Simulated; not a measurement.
# Knight shifts in Zr2Cu

Wanted: spin susceptibility and spin part of the Knight shift of Zr2Cu, from the response to a Zeeman field.

Method: DFT, PBE, plane-wave PAW, default files (PAW set soft_2), collinear spin, scalar-relativistic.

**1. The starting structure**

Symmetry: I4/mmm, No. 139, tetragonal system. Conventional cell: a = 3.220 Å, b = 3.220 Å, c = 11.183 Å, α = 90.00°, β = 90.00°, γ = 90.00°. Zr has 4 Cu at 2.90 Å and 8 Zr at 3.04 to 3.22 Å nearest. Cu has 8 Zr at 2.90 Å and 4 Cu at 3.22 Å nearest. Farther neighbours are not listed.

The cell is an entry of the Crystallography Open Database; it need not be the form that is stable at ambient conditions.

**2. The crystal in a Zeeman field**

A field acting on the spins alone polarises the electrons at the Fermi level, and through exchange the cores. The spin density that this leaves at a nucleus gives the contact field (2μ₀/3) μB ρ_s, and its ratio to B is the isotropic contact shift K; the spin-dipolar anisotropy is not included. The field, 400 T, is far above laboratory fields so that the moment stands clear of numerical noise; it splits the spins by 46 meV, against a smearing of 100 meV. The net moment comes from states near the Fermi level, so the mesh must be dense.

input.yaml reads:

```yaml
crystal:
  lattice:
    - [-1.6102, 1.6102, 5.5916]
    - [1.6102, -1.6102, 5.5916]
    - [1.6102, 1.6102, -5.5916]
  atoms:
    - { symbol: Zr, position: [0.66, 0.66, 0.0] }
    - { symbol: Zr, position: [0.34, 0.34, 0.0] }
    - { symbol: Cu, position: [0.0, 0.0, 0.0] }
kpoints:
  mp_grid: { grid: [19, 19, 19] }
scf:
  lower_state_search: "off"
  occupations: { method: fermi_dirac, width: 0.1 }
  convergence: { dr2_threshold: 1.0e-10 }
hamiltonian:
  xc: pbe
output:
  efg:
    contact_densities: true
    quadrupole_moments_barn: { Zr: -0.176, Cu: -0.22 }
  forces: false
  dos: { de: 0.02 }
  write_density: true
  write_potential: true
  elf: true
  volumetric_format: npy
magnetization:
  spin_polarized: true
  magnetic_field: 400
```

Launch:

```sh
$ dft run input.yaml --threads 4 --pin off --max-ram 8192MiB --backend cpu --events-out ev --progress --plain --runs-dir out
```

Numbers of over 12 decimals in the logs are rounded to 6 here.

Output:

```text
[a pick of lines, long numbers rounded; other set-up, energy and force rows are left out]
Functional definition: PBE
Basis set: ecut = 420 eV, 1111 PW (Γ), FFT grids on a1−a2, a2, a1+a3
Symmetry: 16 space group operations
k-points: 550 of 6859
SCF iter   1: F=—  HF=-15026.357393 eV  |F-HF|=—  |Δ(HF+E_count)|=         —  Δρ=5.94e-1 (↑5.92e-1 ↓5.94e-1)  dr2=8.95e2  dr2_m=1.23e-3  M=0.086 μB ∫|m|=0.086 μB  β_m=1.00  ethr=3.10e-3  ⟨swp⟩=4.1  Hψ=106287  notcnv=0
preconditioner: auto → Kerker (q_TF=auto, 2.596 Å⁻¹)  [metal: Δε(μ)=0.001 eV  Ē_g=4.881 eV  σ=0.100 eV  W_gap=0.00  n_scr=20 (ndim 8)  ℏωp=21.3 eV  f_vac=0.000  D(μ)=3.69/eV (n_scr^D=34)]
SCF iter   2: F=—  HF=-15037.638924 eV  |F-HF|=—  |Δ(HF+E_count)|=    1.13e1  Δρ=2.63e-1 (↑2.60e-1 ↓2.63e-1)  dr2=8.21e1  dr2_m=8.95e-4  M=0.049 μB ∫|m|=0.049 μB  β_m=0.30  ethr=3.10e-3  ⟨swp⟩=4.2  Hψ=100981  notcnv=0  defer=4
SCF iter   3: F=—  HF=-15000.311608 eV  |F-HF|=—  |Δ(HF+E_count)|=    3.73e1  Δρ=1.49e-1 (↑1.48e-1 ↓1.49e-1)  dr2=2.95e1  dr2_m=4.11e-4  M=0.049 μB ∫|m|=0.049 μB  β_m=0.30  ethr=3.10e-3  ⟨swp⟩=3.7  Hψ=102456  notcnv=0
SCF iter   4: F=—  HF=-14995.630790 eV  |F-HF|=—  |Δ(HF+E_count)|=    4.68e0  Δρ=9.28e-2 (↑9.23e-2 ↓9.28e-2)  dr2=1.49e1  dr2_m=6.70e-5  M=0.057 μB ∫|m|=0.057 μB  β_m=0.30  ethr=3.10e-3  ⟨swp⟩=4.0  Hψ=103755  notcnv=0
SCF iter   5: F=—  HF=-14995.165584 eV  |F-HF|=—  |Δ(HF+E_count)|=   4.65e-1  Δρ=8.31e-2 (↑8.19e-2 ↓8.31e-2)  dr2=1.06e1  dr2_m=2.10e-4  M=0.051 μB ∫|m|=0.051 μB  β_m=0.30  ethr=3.10e-3  ⟨swp⟩=3.1  Hψ=86361  notcnv=0
SCF iter   6: F=—  HF=-14989.578120 eV  |F-HF|=—  |Δ(HF+E_count)|=    5.59e0  Δρ=5.02e-2 (↑5.02e-2 ↓4.81e-2)  dr2=1.35e-1  dr2_m=1.26e0  M=4.590 μB ∫|m|=4.590 μB  ethr=3.10e-3  ⟨swp⟩=2.5  Hψ=72028  notcnv=0
SCF iter   7: F=—  HF=-14992.496654 eV  |F-HF|=—  |Δ(HF+E_count)|=         —  Δρ=4.35e-2 (↑3.49e-2 ↓4.35e-2)  dr2=6.58e-1  dr2_m=7.16e-1  M=1.493 μB ∫|m|=1.498 μB  β_m=0.30  ethr=3.13e-4  ⟨swp⟩=2.1  Hψ=61442  notcnv=0  defer=517
SCF iter   8: F=—  HF=-14992.753815 eV  |F-HF|=—  |Δ(HF+E_count)|=   2.57e-1  Δρ=3.75e-2 (↑2.84e-2 ↓3.75e-2)  dr2=5.57e-1  dr2_m=4.76e-1  M=1.048 μB ∫|m|=1.062 μB  β_m=0.65  ethr=3.13e-4  ⟨swp⟩=2.0  Hψ=46523  notcnv=0  defer=517
SCF iter   9: F=—  HF=-14993.560947 eV  |F-HF|=—  |Δ(HF+E_count)|=   8.07e-1  Δρ=4.42e-2 (↑4.14e-2 ↓4.42e-2)  dr2=2.94e0  dr2_m=3.52e-3  M=0.133 μB ∫|m|=0.168 μB  β_m=0.45  ethr=3.13e-4  ⟨swp⟩=3.0  Hψ=65064  notcnv=0  defer=516  recentre
SCF iter  10: F=—  HF=-14993.221837 eV  |F-HF|=—  |Δ(HF+E_count)|=   3.39e-1  Δρ=4.40e-3 (↑4.23e-3 ↓4.40e-3)  dr2=2.52e-2  dr2_m=7.19e-3  M=0.182 μB ∫|m|=0.205 μB  β_m=0.58  ethr=3.13e-4  ⟨swp⟩=2.0  Hψ=70395  notcnv=0
[...]
SCF iter  12: F=—  HF=-14993.246404 eV  |F-HF|=—  |Δ(HF+E_count)|=   7.42e-3  Δρ=1.51e-3 (↑1.51e-3 ↓1.36e-3)  dr2=3.80e-3  dr2_m=6.07e-4  M=0.085 μB ∫|m|=0.086 μB  β_m=0.87  ethr=3.78e-5  ⟨swp⟩=2.0  Hψ=39483  notcnv=0
SCF iter  13: F=—  HF=-14993.247041 eV  |F-HF|=—  |Δ(HF+E_count)|=         —  Δρ=5.25e-4 (↑5.25e-4 ↓4.49e-4)  dr2=3.55e-4  dr2_m=1.03e-4  M=0.042 μB ∫|m|=0.042 μB  β_m=0.87  ethr=8.83e-6  ⟨swp⟩=4.7  Hψ=73543  notcnv=0
SCF iter  14: F=—  HF=-14993.247120 eV  |F-HF|=—  |Δ(HF+E_count)|=   7.97e-5  Δρ=1.99e-4 (↑1.94e-4 ↓1.99e-4)  dr2=6.96e-5  dr2_m=8.94e-6  M=0.050 μB ∫|m|=0.050 μB  β_m=0.93  ethr=8.25e-7  ⟨swp⟩=1.0  Hψ=39634  notcnv=0
SCF iter  15: F=—  HF=-14993.247174 eV  |F-HF|=—  |Δ(HF+E_count)|=   5.34e-5  Δρ=4.51e-4 (↑4.51e-4 ↓4.01e-4)  dr2=2.90e-4  dr2_m=4.40e-7  M=0.054 μB ∫|m|=0.054 μB  β_m=0.61  ethr=1.62e-7  ⟨swp⟩=2.0  Hψ=54535  notcnv=0  recentre
SCF iter  16: F=—  HF=-14993.247127 eV  |F-HF|=—  |Δ(HF+E_count)|=   4.65e-5  Δρ=7.51e-5 (↑2.05e-5 ↓7.51e-5)  dr2=3.58e-6  dr2_m=9.57e-7  M=0.054 μB ∫|m|=0.054 μB  β_m=0.79  ethr=1.62e-7  ⟨swp⟩=2.0  Hψ=54185  notcnv=0
SCF iter  17: F=—  HF=-14993.247129 eV  |F-HF|=—  |Δ(HF+E_count)|=   1.74e-6  Δρ=4.68e-5 (↑4.68e-5 ↓3.79e-5)  dr2=3.30e-6  dr2_m=1.60e-8  M=0.055 μB ∫|m|=0.055 μB  β_m=0.80  ethr=8.32e-9  ⟨swp⟩=2.0  Hψ=41281  notcnv=0
SCF iter  18: F=—  HF=-14993.247129 eV  |F-HF|=—  |Δ(HF+E_count)|=   3.89e-7  Δρ=8.58e-6 (↑8.58e-6 ↓6.01e-6)  dr2=1.03e-7  dr2_m=1.41e-9  M=0.055 μB ∫|m|=0.055 μB  β_m=0.69  ethr=7.68e-9  ⟨swp⟩=1.5  Hψ=32471  notcnv=0
SCF iter  19: F=—  HF=-14993.247129 eV  |F-HF|=—  |Δ(HF+E_count)|=   1.92e-8  Δρ=9.19e-7 (↑7.61e-7 ↓9.19e-7)  dr2=1.35e-9  dr2_m=1.57e-10  M=0.055 μB ∫|m|=0.055 μB  β_m=0.85  ethr=2.39e-10  ⟨swp⟩=2.0  Hψ=38228  notcnv=0
SCF iter  20: F=—  HF=-14993.247129 eV  |F-HF|=—  |Δ(HF+E_count)|=  4.00e-10  Δρ=3.05e-7 (↑3.05e-7 ↓2.08e-7)  dr2=1.72e-10  dr2_m=1.07e-11  M=0.055 μB ∫|m|=0.055 μB  β_m=0.92  ethr=3.13e-12  ⟨swp⟩=2.0  Hψ=41303  notcnv=0
SCF iter  21: F=-14993.247129 eV  HF=-14993.247129 eV  |F-HF|=0.00e0  |Δ(HF+E_count)|=  3.64e-12  Δρ=5.53e-8 (↑5.45e-8 ↓5.53e-8)  dr2=7.80e-12  dr2_m=2.00e-13  M=0.055 μB ∫|m|=0.055 μB  ethr=1.00e-12  ⟨swp⟩=2.0  Hψ=58829  notcnv=0
SCF converged after 21 iterations
Magnetization: 0.0550 μB (21.5275 up, 21.4725 down)
Absolute magnetization: 0.0552 μB (∫|ρ↑−ρ↓|, with the PAW one-centre terms)
Per-site moments (μB) at R_I (Å): [(0.012195, 1.194622), (0.012195, 1.194622), (0.00752642, 1.194622)]
Free energy (F): -14993.247129 eV
Fermi energy:    14.698859 eV
--- PAW observables at the nuclei: V_zz in 10²¹ V/m², potentials from the cell's mean, atoms counted from 1 ---
  atom   1  Zr V_zz =    +0.665346   η = 0.0000   by run symmetry: allowed   C_q = -2.8315 MHz
            electrostatic potential = -5928.599005 V   contact ρ = 490537.125288 e/Å³   contact ρ_s (e/Å³): all electrons +0.014141, valence +0.023786
  atom   2  Zr V_zz =    +0.665346   η = 0.0000   by run symmetry: allowed   C_q = -2.8315 MHz
            electrostatic potential = -5928.599005 V   contact ρ = 490537.125288 e/Å³   contact ρ_s (e/Å³): all electrons +0.014141, valence +0.023786
  atom   3  Cu V_zz =    -3.301959   η = 0.0000   by run symmetry: allowed   C_q = +17.5650 MHz
            electrostatic potential = -3760.926925 V   contact ρ = 147574.160954 e/Å³   contact ρ_s (e/Å³): all electrons -0.005558, valence -0.000071
--- Band table (eV; the first three rows and the last of 1100) ---
  k-point 0 ↑: bands = ["-98.2540", "-55.6371", "-55.6371", "-55.5679", "-34.1596", "-33.9815", "-12.4939", "-12.0349", "-12.0349", "-11.7979", "-11.7252", "-11.7252", "7.9495", "11.0248", "11.0633", "11.4765", "11.6793", "11.6793", "11.8043", "12.6815", "14.2024", "15.1628", "16.3951", "16.3951", "17.4095", "17.5602", "17.5602", "17.9290"]
  k-point 1 ↑: bands = ["-98.2540", "-55.6372", "-55.6372", "-55.5679", "-34.1548", "-33.9813", "-12.4894", "-12.0578", "-12.0498", "-11.7819", "-11.7438", "-11.7349", "8.0543", "11.0412", "11.0941", "11.4969", "11.6588", "11.7573", "11.7885", "12.7639", "14.1511", "15.1693", "16.2309", "16.3454", "16.7892", "17.5600", "17.6164", "18.3476"]
  k-point 2 ↑: bands = ["-98.2540", "-55.6374", "-55.6374", "-55.5679", "-34.1412", "-33.9810", "-12.4775", "-12.1077", "-12.0925", "-11.7956", "-11.7629", "-11.7516", "8.3583", "11.0901", "11.1793", "11.5099", "11.6099", "11.7393", "12.0230", "12.9869", "13.9931", "15.1761", "15.9297", "16.2227", "16.2738", "17.2869", "17.5725", "18.4699"]
  k-point 549 ↓: bands = ["-98.2047", "-55.5873", "-55.5873", "-55.5198", "-34.0967", "-33.9340", "-12.3381", "-12.0160", "-11.9828", "-11.8358", "-11.6751", "-11.6639", "9.0780", "10.2352", "10.8678", "10.9472", "11.7274", "11.7351", "11.8460", "13.1170", "13.6917", "15.0928", "15.7234", "15.7716", "17.8507", "18.0526", "18.9824", "19.3285"]
```

The job ended after 1.8 min (4 threads of AMD EPYC (Zen 3), shared host; peak memory 1.4 GiB).

The moment is 0.0550 μB a cell, a spin susceptibility of 25.6 × 10⁻⁶ emu per mole of atoms. With 7.769 T for 1 e/Å³:

```csv
site,nucleus,contact shift (ppm),from valence states,rest (mostly cores)
Zr,91Zr,275,462,-187
Cu,63Cu,-108,-1.4,-107
```

The split depends on the files: semicore shells that they treat as valence count in the first part.

**3. Is the response linear?**

The shift is a ratio that holds only while the moment grows in step with the field, so the field is doubled.

input.yaml: that of step 2 with these lines changed.

```diff
@@ -22,9 +22,4 @@
   forces: false
-  dos: { de: 0.02 }
-  write_density: true
-  write_potential: true
-  elf: true
-  volumetric_format: npy
 magnetization:
   spin_polarized: true
-  magnetic_field: 400
+  magnetic_field: 800
```

Output:

```text
[a pick of lines, long numbers rounded; other set-up, energy and force rows are left out]
[...]
Basis set: ecut = 420 eV, 1111 PW (Γ), FFT grids on a1+a3, a2+a3, a3
Symmetry: 16 space group operations
k-points: 550 of 6859
[...]
SCF converged after 21 iterations
Magnetization: 0.1097 μB (21.5548 up, 21.4452 down)
Absolute magnetization: 0.1100 μB (∫|ρ↑−ρ↓|, with the PAW one-centre terms)
Per-site moments (μB) at R_I (Å): [(0.024296, 1.194622), (0.024296, 1.194622), (0.014973, 1.194622)]
Free energy (F): -14993.249039 eV
Fermi energy:    14.695946 eV
[...]
atom   1  Zr V_zz =    +0.673699   η = 0.0000   by run symmetry: allowed   C_q = -2.8670 MHz
[...]
atom   2  Zr V_zz =    +0.673699   η = 0.0000   by run symmetry: allowed   C_q = -2.8670 MHz
[...]
atom   3  Cu V_zz =    -3.294450   η = 0.0000   by run symmetry: allowed   C_q = +17.5251 MHz
[...]
```

Run time: 87 s. Hardware: 4 threads; peak memory 1.4 GiB; 5.4 min of CPU time.

The moment goes from 0.0550 to 0.110 μB, a factor of 1.99, and the shift of Zr from 275 to 279 ppm. The response is linear on all sites, to 3 % of the larger of shift and valence part or 3 ppm; the largest move is +4 ppm, on Zr.

**4. Other settings**

Each row names what differs in the settings from the first run, the PAW files staying the same unless named (PBE, default files (PAW set soft_2), mesh 19×19×19, fermi dirac smearing of 0.1 eV, cutoff 420 eV, 400 T). Shifts in ppm; times on 4 threads of AMD EPYC (Zen 3), shared host.

```csv
run,time,χ_s (10⁻⁶ emu/mol),Zr,Cu
first run,1.8 min,25.6,275,-108
cold 0.1 eV,1.7 min,23.9,186,-128
fermi dirac 0.15 eV,92 s,27.8,360,-74
fermi dirac 0.05 eV,1.7 min,24.3,203,-132
```

**5. Outcome**

| Property | Result |
| --- | --- |
| 91Zr contact shift | 275 ppm |
| 63Cu contact shift | -108 ppm |
| spin susceptibility | 25.6 × 10⁻⁶ emu per mole of atoms |

What this shows: The spin part of the Knight shift is 275 ppm on Zr and -108 ppm on Cu in the first run. For its size, with shifts under 60 ppm counted as 60, Zr moves most with the settings. Another form of smearing at the same width (cold) changes the shift of Zr by -32 %; it is narrower in effect than Fermi-Dirac smearing, so mesh noise enters. Widening the smearing to 0.15 eV changes the shift of Zr by +31 %. No row of the table has a finer mesh on this cell, so the value may still hold a sampling error. Narrowing the smearing to 0.05 eV on the same mesh changes the shift of Zr by -26 %; a narrower smearing also needs a finer mesh, so this mixes a real change with noise. Over the rows of this table on the first cell the shift spans 186 to 360 ppm on Zr and -132 to -74 ppm on Cu. On Zr the cores give a negative part that offsets part of the valence part, as is usual where d states carry the induced moment. 1 further run of this session (failed, refused or on trial settings) is not shown. The orbital shift is left out; on d- and f-block metals such as Zr and Cu it can be large.

[Logs are printed without paths, hosts, clocks, repeated set-up lines and the standing remarks that a program may print on its own settings, such as how far it seeks lower states.]

[Hosts, paths, dates, database ids (printed as entryN), source tags and the programs' standing remarks are cut or masked in the printed files.]
